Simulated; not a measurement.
# GaSb (F-43m): modes against uniaxial strain along [110]

Aim: how do the optical modes of GaSb (F-43m) shift and split under this strain?

Method: DFT PBEsol, scalar-relativistic, plane waves, PAW; PAW set soft_1.

Report form: the programs' logs are mostly left out.

The database entry behind the starting cell differs from later determinations by our own check (about 0.4 % long), so it need not match the best structure at ambient conditions.

**1. Starting point**

The structure is cubic, space group F-43m (No. 216). Conventional cell: a = 6.118 Å, b = 6.118 Å, c = 6.118 Å, α = 90.00°, β = 90.00°, γ = 90.00°. Nearest to Ga lie 4 Sb at 2.65 Å. Nearest to Sb lie 4 Ga at 2.65 Å. Farther neighbours are not listed.

As a file:

```cif
data_structure
_symmetry_space_group_name_H-M 'P 1'
_symmetry_Int_Tables_number 1
_cell_length_a 4.3261
_cell_length_b 4.3261
_cell_length_c 4.3261
_cell_angle_alpha 60.000
_cell_angle_beta 60.000
_cell_angle_gamma 60.000
_cell_volume 57.25
loop_
_atom_site_label
_atom_site_type_symbol
_atom_site_fract_x
_atom_site_fract_y
_atom_site_fract_z
_atom_site_occupancy
Ga1 Ga 0.00000 0.00000 0.00000 1
Sb2 Sb 0.75000 0.75000 0.75000 1
```

**2. Relaxation**

Harmonic phonons are second derivatives at a point where the forces vanish, and they are wanted at zero stress, so atoms and cell are relaxed first.

The input, input.yaml:

```yaml
crystal:
  lattice:
    - [0.0, 3.059, 3.059]
    - [3.059, 0.0, 3.059]
    - [3.059, 3.059, 0.0]
  atoms:
    - { symbol: Ga, position: [0.0, 0.0, 0.0] }
    - { symbol: Sb, position: [0.75, 0.75, 0.75] }
kpoints:
  mp_grid: { grid: [12, 12, 12] }
hamiltonian:
  xc: pbesol
  pseudopotentials: { kind: paw, paw: { folder: soft_1 }, xc_functional: pbe }
scf:
  occupations: { method: gaussian, width: 0.1 }
output:
  forces: true
  stress: true
  eigenvalues: true
  write_density: true
  write_potential: true
  elf: true
  volumetric_format: npy
relax:
  adjacent_minimum: "off"
  f_tol: 0.005
  max_steps: 80
  cell: { stress_tol: 0.05 }
```

The run is started by

```
> dft run input.yaml --threads 4 --pin off --max-ram 10240MiB --backend cpu --events-out ev --progress --plain --runs-dir out
```

Wall time 8 s (4 threads of Intel Xeon at 2.60GHz (Ice Lake), shared host); peak memory 0.51 GiB.

Relaxation path:

```csv
step,energy less that of the first step (eV),largest force component (eV/Å),pressure (GPa),volume (Å³)
1,0.0000,0.0000,-0.16,57.25
2,-0.0001,0.0000,0.05,57.02
3*,-0.0001,0.0000,0.05,57.02
```

Relaxation steps marked * repeat the geometry before them on a plane-wave basis chosen anew for their cell, so energy and pressure can jump there.

Forces are held to the 24 operations that the run works with; a distortion that breaks them can't arise in this run.

| conventional cell, symmetrised | before | after | change |
| --- | --- | --- | --- |
| a (Å) | 6.118 | 6.110 | -0.1 % |
| b (Å) | 6.118 | 6.110 | -0.1 % |
| c (Å) | 6.118 | 6.110 | -0.1 % |
| volume (Å³/atom) | 28.62 | 28.51 | -0.4 % |

The relaxed structure:

```xyz
2
Lattice="0.0000 3.0549 3.0549 3.0549 0.0000 3.0549 3.0549 3.0549 0.0000" Properties=species:S:1:pos:R:3 pbc="T T T"
Ga    0.0000    0.0000    0.0000
Sb    4.5823    4.5823    4.5823
```

Numbers from this step:

```
pressure          : 0.04935 GPa
volume per atom   : 28.51 Å³
gap on the k-mesh : 0 eV
```

Electrostatic potential energy in the ac plane of a cell with a along [110], b along [-110] and c along [001] of the cube at fractional y = 0.000, with atoms of Ga and Sb within 0.2 Å of it. With pseudopotentials it is smooth inside the atoms' cores, unlike the true potential.

Ten even steps from '_' (-32 eV) to '@' (24 eV), each cell a mean:
```
@@%%++**##########++**@@@@%%++**##########++**@@
##++++############**++**##++++############**++**
++**################****++**################****
################################################
################################################
################################################
################################################
################################################
########********################********########
######**==::::--++############**==::::--++######
######++..______--**##########++..______--**####
####**--________..++########**--________..++####
******==________::************==________::******
++++**++--____..==**++++++++**++--____..==**++++
@@**++****====++****++%%@@**++****====++****++%%
@@@@++**########**++##@@@@@@++**########**++##@@
```
Columns run along a (8.6 Å; values clipped at the 3rd and 97th percentile), rows up along c (6.1 Å), edges of the conventional cell, whose origin can differ from the input's. Atoms in or near the plane, at fractional coordinates: Ga at (0.50, 0.00), Ga at (0.00, 0.00), Sb at (0.75, 0.25), Sb at (0.25, 0.25).

Valence density in the ac plane of a cell with a along [110], b along [-110] and c along [001] of the cube at fractional y = 0.000, with atoms of Ga and Sb within 0.2 Å of it. It is the smooth field of the valence electrons, not physical close to the nuclei.

Ten steps, logarithmic in the rise over the least value, from '0' (0 e/Å³) to '9' (33 e/Å³), each cell a mean:
```
852000000137852000000137
321000000013321000000013
110000000001110000000001
000000000000000000000000
000000000000000000000000
000000000000000000000000
000000000000000000000000
000000000000000000000000
000001110000000001110000
000012321000000012321000
000135642100000135642100
001257863100001257863100
011247763110011247763110
211124432111211124432111
631111111125631111111125
962100001148962100001148
```
Columns run along a (8.6 Å), rows up along c (6.1 Å), edges of the conventional cell, whose origin can differ from the input's. Atoms in or near the plane, at fractional coordinates: Ga at (0.50, 0.00), Ga at (0.00, 0.00), Sb at (0.75, 0.25), Sb at (0.25, 0.25).

ELF in the ac plane of a cell with a along [110], b along [-110] and c along [001] of the cube at fractional y = 0.000, with atoms of Ga and Sb within 0.2 Å of it. It is the smooth field of the valence electrons, not physical close to the nuclei.

Values, 9 rows by 16 columns, each cell a mean:
```
0.11 0.25 0.29 0.22 0.20 0.28 0.27 0.15 0.11 0.25 0.29 0.22 0.20 0.28 0.27 0.15
0.30 0.26 0.14 0.03 0.02 0.09 0.23 0.30 0.30 0.26 0.14 0.03 0.02 0.09 0.23 0.30
0.17 0.10 0.04 0.02 0.01 0.03 0.08 0.15 0.17 0.10 0.04 0.02 0.01 0.03 0.08 0.15
0.03 0.03 0.05 0.09 0.10 0.06 0.03 0.03 0.03 0.03 0.05 0.09 0.10 0.06 0.03 0.03
0.02 0.09 0.28 0.43 0.44 0.34 0.14 0.03 0.02 0.09 0.28 0.43 0.44 0.34 0.14 0.03
0.08 0.31 0.44 0.33 0.30 0.42 0.39 0.13 0.08 0.31 0.44 0.33 0.30 0.42 0.39 0.13
0.28 0.51 0.38 0.09 0.06 0.29 0.52 0.35 0.28 0.51 0.38 0.09 0.06 0.29 0.52 0.35
0.30 0.53 0.54 0.26 0.21 0.45 0.59 0.34 0.30 0.53 0.54 0.26 0.21 0.45 0.59 0.34
0.10 0.27 0.55 0.52 0.49 0.58 0.36 0.10 0.10 0.27 0.55 0.52 0.49 0.58 0.36 0.10
```
Columns run along a (8.6 Å), rows up along c (6.1 Å), edges of the conventional cell, whose origin can differ from the input's. Atoms in or near the plane, at fractional coordinates: Ga at (0.50, 0.00), Ga at (0.00, 0.00), Sb at (0.75, 0.25), Sb at (0.25, 0.25).

In this step the volume went from 28.62 to 28.51 Å³/atom.

**3. Tight relaxation**

At this level the gap closes at Γ, and partly filled states there would soften the modes. So, after a tight relaxation on a Γ-centred mesh that is not shown, the volume is relaxed again on 12×12×12 points shifted off Γ, the mesh of all runs that follow.

The input, input.yaml:

```yaml
crystal:
  lattice:
    - [0.0, 3.0559941287, 3.0559941287]
    - [3.0559941287, 0.0, 3.0559941287]
    - [3.0559941287, 3.0559941287, 0.0]
  atoms:
    - { symbol: Ga, position: [0.0, 0.0, 0.0] }
    - { symbol: Sb, position: [0.75, 0.75, 0.75] }
kpoints:
  mp_grid: { grid: [12, 12, 12], shift: [0.5, 0.5, 0.5] }
hamiltonian:
  xc: pbesol
  pseudopotentials: { kind: paw, paw: { folder: soft_1 }, xc_functional: pbe }
scf:
  occupations: { method: gaussian, width: 0.015 }
output:
  forces: true
  stress: true
  eigenvalues: true
relax:
  adjacent_minimum: "off"
  f_tol: 0.001
  max_steps: 60
  cell: { stress_tol: 0.01, fix: [shape] }
```

The job ended after 15 s (4 threads; peak memory 0.59 GiB).

Little changed from the start: no atom moved by 0.005 Å and no cell edge by 0.1 %.

Numbers from this step:

```yaml
pressure: -1.37e-4 GPa
gap_on_the_k_mesh: 0.4024 eV
volume_per_atom: 28.53 Å³
```

The largest force component left is 0.0083 meV/Å and the pressure is 0.000 GPa, within the tolerances set. The cell now holds 28.53 Å³/atom.

**4. Modes at rest**

The force constants come from the linear response of the density to a displacement.

The modes at rest are the reference of the series.

input.yaml, the sections that differ from step 3:

```yaml
crystal:
  lattice:
    - [0.0, 3.055790884, 3.055790884]
    - [3.055790884, 0.0, 3.055790884]
    - [3.055790884, 3.055790884, 0.0]
  atoms:
    - { symbol: Ga, position: [1.60954e-05, 1.60954e-05, 1.60954e-05] }
    - { symbol: Sb, position: [0.7499839046, 0.7499839046, 0.7499839046] }
output:
  eigenvalues: true
phonons:
  method: dfpt
# kpoints, hamiltonian, scf: as in step 3
# relax: removed
```

Elapsed: 30 s, on 4 threads; peak memory 1.6 GiB.

Numbers from this step:

| Item | Value |
| --- | --- |
| sum-rule residual before enforcement | 2.37e-4 eV/Å² |
| highest optical mode at the zone centre (no LO-TO term) | 220.5 cm⁻¹ |
| lowest optical zone-centre mode | 220.5 cm⁻¹ |

Patterns of degenerate modes are one choice out of their space. Modes at Γ, with each element's share of the kinetic energy:

| mode | frequency (cm⁻¹) | Ga % | Sb % |
| --- | --- | --- | --- |
| 1 | 0.0 | 36 | 64 |
| 2 | 0.0 | 36 | 64 |
| 3 | 0.0 | 36 | 64 |
| 4 | 220.5 | 64 | 36 |
| 5 | 220.5 | 64 | 36 |
| 6 | 220.5 | 64 | 36 |

Displacements in mode 6 (220.5 cm⁻¹), the largest set to 1:
```
Ga1  1.00  1.00  1.00
Sb2 -0.57 -0.57 -0.57
```

Before it was imposed, the acoustic sum rule was missed by 2.4e-4 eV/Å². Small misses are needed for a sound result but don't prove that mesh and cutoff are converged. The lowest optical mode is real, 220 cm⁻¹.

**5. A member of the series: uniaxial strain of +4 % along [110]**

The cell takes a uniaxial strain of +4 % along [110]. The strained length and the angles are held, while the rest of the cell and the atoms relax.

input.yaml, the sections that differ from step 4:

```yaml
crystal:
  lattice:
    - [0.061992963, 3.1160295562, 3.0140232255]
    - [3.1160295562, 0.061992963, 3.0140232255]
    - [3.1780225193, 3.1780225193, 0.0]
  atoms:
    - { symbol: Ga, position: [-0.0021794192, -0.0021794192, 0.002218801] }
    - { symbol: Sb, position: [0.7521794192, 0.7521794192, 0.747781199] }
  conventional_axes: [[0, 0, 1], [1, -1, 0], [1, 1, -1]]
output:
  forces: true
  stress: true
  eigenvalues: true
relax:
  adjacent_minimum: "off"
  f_tol: 0.001
  max_steps: 60
  cell: { stress_tol: 0.01, fix: [a, angles] }
# kpoints, hamiltonian, scf: as in step 4
# phonons: removed
```

It took 48 s on 4 threads; peak memory 0.88 GiB; 3.1 min of CPU time.

The steps of the relaxation:

```csv
step,energy less that of the first step (eV),largest force component (eV/Å),pressure (GPa),volume (Å³)
1,0.0000,0.0575,-1.19,58.51
2,-0.0003,0.0558,-0.91,58.11
3,-0.0006,0.0016,-0.99,58.23
4,-0.0006,0.0000,-0.98,58.22
5*,-0.0005,0.0000,-0.98,58.22
```

Relaxation steps marked * repeat the geometry before them on a plane-wave basis chosen anew for their cell, so energy and pressure can jump there.

Forces are held to the 2 operations that the run works with; a distortion that breaks them can't arise in this run.

```csv
"conventional cell, symmetrised",before,after,change
a (Å),4.319,4.319,-0.0 %
b (Å),4.494,4.494,-0.0 %
c (Å),6.028,5.999,-0.5 %
volume (Å³/atom),29.25,29.11,-0.5 %
```

Final coordinates:

```
Ga Sb
1.0
     0.06218    3.11585    2.99969
     3.11585    0.06218    2.99969
     3.17802    3.17802    0.00000
Ga Sb
1 1
Cartesian
  0.0001 0.0001 -0.0174
  4.7669 4.7669 4.5169
```

Numbers from this step:

```
pressure          : -0.9825 GPa
gap on the k-mesh : 0.2811 eV
volume per atom   : 29.11 Å³
```

The largest force component left is 0.0091 meV/Å.

**6. Zone-centre modes of the member: uniaxial strain of +4 % along [110]**

The zone-centre modes follow for uniaxial strain of +4 % along [110].

input.yaml, the sections that differ from step 5:

```yaml
crystal:
  lattice:
    - [0.0621766334, 3.1158458858, 2.9996939918]
    - [3.1158458858, 0.0621766334, 2.9996939918]
    - [3.1780225193, 3.1780225193, 0.0]
  atoms:
    - { symbol: Ga, position: [-0.002895464, -0.002895464, 0.0029356464] }
    - { symbol: Sb, position: [0.752895464, 0.752895464, 0.7470643536] }
output:
  eigenvalues: true
phonons:
  method: dfpt
# kpoints, hamiltonian, scf: as in step 5
# relax: removed
```

Elapsed: 85 s, on 4 threads; peak memory 2.7 GiB.

This step gave:

- sum-rule residual before enforcement: 1.02e-4 eV/Å²
- highest optical mode at the zone centre (no LO-TO term): 219.8 cm⁻¹
- lowest optical zone-centre mode: 208.7 cm⁻¹

Patterns of degenerate modes are one choice out of their space. Modes at Γ, with each element's share of the kinetic energy:

```
mode  frequency (cm⁻¹)  Ga %  Sb %
   1               0.0    36    64
   2               0.0    36    64
   3               0.0    36    64
   4             208.7    64    36
   5             213.7    64    36
   6             219.8    64    36
```

Displacements in mode 4 (208.7 cm⁻¹), the largest set to 1:
```
Ga1  1.00  1.00 -0.02
Sb2 -0.57 -0.57  0.01
```

Displacements in mode 6 (219.8 cm⁻¹), the largest set to 1:
```
Ga1  1.00 -1.00  0.00
Sb2 -0.57  0.57  0.00
```

Without the LO-TO term the lowest optical mode is real, 209 cm⁻¹, and the highest lies at 219.8 cm⁻¹.

**7. A member of the series: uniaxial strain of -4 % along [110]**

The cell takes a uniaxial strain of -4 % along [110]. The strained length and the angles are held, while the rest of the cell and the atoms relax.

input.yaml, the sections that differ from step 6:

```yaml
crystal:
  lattice:
    - [-0.0628035432, 2.996362792, 3.0953882071]
    - [2.996362792, -0.0628035432, 3.0953882071]
    - [2.9335592488, 2.9335592488, 0.0]
  atoms:
    - { symbol: Ga, position: [0.0023370168, 0.0023370168, -0.0023128873] }
    - { symbol: Sb, position: [0.7476629832, 0.7476629832, 0.7523128873] }
  conventional_axes: [[0, 0, 1], [1, -1, 0], [1, 1, -1]]
output:
  forces: true
  stress: true
  eigenvalues: true
relax:
  adjacent_minimum: "off"
  f_tol: 0.001
  max_steps: 60
  cell: { stress_tol: 0.01, fix: [a, angles] }
# kpoints, hamiltonian, scf: as in step 6
# phonons: removed
```

Wall time 32 s (4 threads); peak memory 0.86 GiB; 2.1 min of CPU time.

Relaxation path:

```csv
step,energy less that of the first step (eV),largest force component (eV/Å),pressure (GPa),volume (Å³)
1,0.0000,0.0860,1.50,55.56
2,-0.0005,0.0477,1.13,55.88
3,-0.0007,0.0001,1.21,55.81
4*,-0.0007,0.0002,1.21,55.81
```

Relaxation steps marked * repeat the geometry before them on a plane-wave basis chosen anew for their cell, so energy and pressure can jump there.

Forces are held to the 2 operations that the run works with; a distortion that breaks them can't arise in this run.

```csv
"conventional cell, symmetrised",before,after,change
a (Å),4.149,4.149,+0.0 %
b (Å),4.326,4.328,+0.0 %
c (Å),6.191,6.217,+0.4 %
volume (Å³/atom),27.78,27.91,+0.5 %
```

The relaxed structure:

```xyz
2
Lattice="-0.0635 2.9970 3.1083 2.9970 -0.0635 3.1083 2.9336 2.9336 0.0000" Properties=species:S:1:pos:R:3 pbc="T T T"
Ga    0.0001    0.0001    0.0195
Sb    4.4003    4.4003    4.6430
```

Numbers from this step:

- pressure: 1.213 GPa
- gap on the k-mesh: 0.1915 eV
- volume per atom: 27.91 Å³

The largest force component left is 0.16 meV/Å.

**8. Modes of this member: uniaxial strain of -4 % along [110]**

The zone-centre modes follow for uniaxial strain of -4 % along [110].

input.yaml, the sections that differ from step 7:

```yaml
crystal:
  lattice:
    - [-0.0634510895, 2.9970103383, 3.1083414991]
    - [2.9970103383, -0.0634510895, 3.1083414991]
    - [2.9335592488, 2.9335592488, 0.0]
  atoms:
    - { symbol: Ga, position: [0.0031343659, 0.0031343659, -0.0031125125] }
    - { symbol: Sb, position: [0.7468656341, 0.7468656341, 0.7531125125] }
output:
  eigenvalues: true
phonons:
  method: dfpt
# kpoints, hamiltonian, scf: as in step 7
# relax: removed
```

It took 77 s on 4 threads; peak memory 2.6 GiB.

Numbers from this step:

* sum-rule residual before enforcement: 1.10e-4 eV/Å²
* highest optical mode at the zone centre (no LO-TO term): 228.0 cm⁻¹
* lowest optical zone-centre mode: 221.6 cm⁻¹

Patterns of degenerate modes are one choice out of their space. The modes at Γ (shares of kinetic energy by element, %):

| mode | frequency (cm⁻¹) | Ga % | Sb % |
| --- | --- | --- | --- |
| 1 | 0.0 | 36 | 64 |
| 2 | 0.0 | 36 | 64 |
| 3 | 0.0 | 36 | 64 |
| 4 | 221.6 | 64 | 36 |
| 5 | 227.5 | 64 | 36 |
| 6 | 228.0 | 64 | 36 |

Without the LO-TO term the lowest optical mode is real, 222 cm⁻¹, and the highest lies at 228.0 cm⁻¹.

For the highest optical mode at the zone centre (no LO-TO term), step 4 gave 221 cm⁻¹; this run, with strain -4 %, gives 228 cm⁻¹ (+3 %).

**9. The series together**

The members are set side by side, also those not shown above.

Stress is positive in compression; energies are extrapolated to zero smearing, and E0 is that at rest; the edges not held and the atoms are relaxed in each cell; all runs use 12×12×12 k points and Gaussian smearing of 0.015 eV. State of the crystal along the series:

| strain (%) | stress along the axis (GPa) | free strain along [-110] (%) | free strain along [001] (%) | E - E0 (meV/atom) |
| --- | --- | --- | --- | --- |
| -4 | 3.639 | 0.1528 | 1.72 | 12.67 |
| -3 | 2.659 | 0.1105 | 1.296 | 6.973 |
| -2 | 1.725 | 0.07262 | 0.8662 | 3.029 |
| -1 | 0.8382 | 0.04013 | 0.4289 | 0.7373 |
| 0 | -0.00555 | 0 | 0 | 0 |
| 1 | -0.8069 | -0.02256 | -0.4371 | 0.7261 |
| 2 | -1.561 | -0.03937 | -0.9038 | 2.823 |
| 3 | -2.274 | -0.05741 | -1.367 | 6.202 |
| 4 | -2.947 | -0.06943 | -1.836 | 10.78 |

Optical modes are counted from below at rest and tracked from member to member by their patterns, and modes that stay within 0.3 cm⁻¹ of each other stand once; labels, where given, are those at rest; the edges not held and the atoms are relaxed in each cell; all runs use 12×12×12 k points and Gaussian smearing of 0.015 eV. Optical modes along the series:

| strain (%) | optical mode 1, moving along [001] (cm⁻¹) | optical mode 2, moving along [-110] (cm⁻¹) | optical mode 3, moving along [110] (cm⁻¹) |
| --- | --- | --- | --- |
| -4 | 227.5 | 221.6 | 228 |
| -3 | 225.7 | 221.2 | 226.6 |
| -2 | 224 | 221 | 224.8 |
| -1 | 222.2 | 220.7 | 222.8 |
| 0 | 220.5 | 220.5 | 220.5 |
| 1 | 218.7 | 220.2 | 217.9 |
| 2 | 217.1 | 220.1 | 215.1 |
| 3 | 215.4 | 220 | 212 |
| 4 | 213.7 | 219.8 | 208.7 |

Value and slope at zero strain of a cubic (a lower polynomial where under five rows exist) through the rows within 2 % of rest. Slopes at rest:

| mode | frequency (cm⁻¹) | shift per percent of strain (cm⁻¹) | shift per GPa of compressive stress (cm⁻¹) |
| --- | --- | --- | --- |
| optical mode 1, moving along [001] | 220.5 | -1.74 | 2.12 |
| optical mode 2, moving along [-110] | 220.5 | -0.25 | 0.31 |
| optical mode 3, moving along [110] | 220.5 | -2.42 | 2.95 |

**10. Summary of results**

| Item | Value |
| --- | --- |
| members | 9 |
| highest optical mode at the zone centre (no LO-TO term), at rest | 220.5 cm⁻¹ |
| Young’s modulus along [110] | 82.3 GPa |
| optical mode 1, moving along [001], shift per percent | -1.74 cm⁻¹ |
| optical mode 2, moving along [-110], shift per percent | -0.25 cm⁻¹ |
| optical mode 3, moving along [110], shift per percent | -2.42 cm⁻¹ |

**Reading.** The stress changes by 0.82 GPa for each percent, a Young’s modulus of 82 GPa along [110]. For each percent the free edges respond with -0.03 % along [-110] and -0.43 % along [001]. The strain lowers the symmetry: the level at 220.5 cm⁻¹ splits, into 227.5, 221.6 and 228.0 cm⁻¹ at -4 %. The fastest shift in the table of slopes is -2.4 cm⁻¹ for each percent (optical mode 3, moving along [110]), or 3.0 cm⁻¹ for each GPa of compressive stress. For small strain, the measured shift of a line that Raman or infrared light can see, divided by its slope, estimates the stress, if the state of stress is of this kind. These are harmonic frequencies at zero temperature: anharmonic shifts, linewidths and thermal expansion are left out. Spin-orbit coupling is left out, which can matter for the heavy elements here. The PAW files were made for PBE; the program adapts parts of them to the functional of the run, but their partial waves stay those of PBE, an approximation that was not tested in this session. Only the zone centre was solved, so an instability at another wavevector cannot show here. The k mesh is shifted off Γ, so the gap on the mesh misses a band edge that lies there. The shift also lowers the symmetry that the program can use, which splits degenerate modes slightly; labels are left out.

[Logs are printed without paths, hosts, clocks, repeated set-up lines and the standing remarks that a program may print on its own settings, such as how far it seeks lower states.]

[Hosts, paths, dates, database ids (printed as entryN), source tags and the programs' standing remarks are cut or masked in the printed files.]
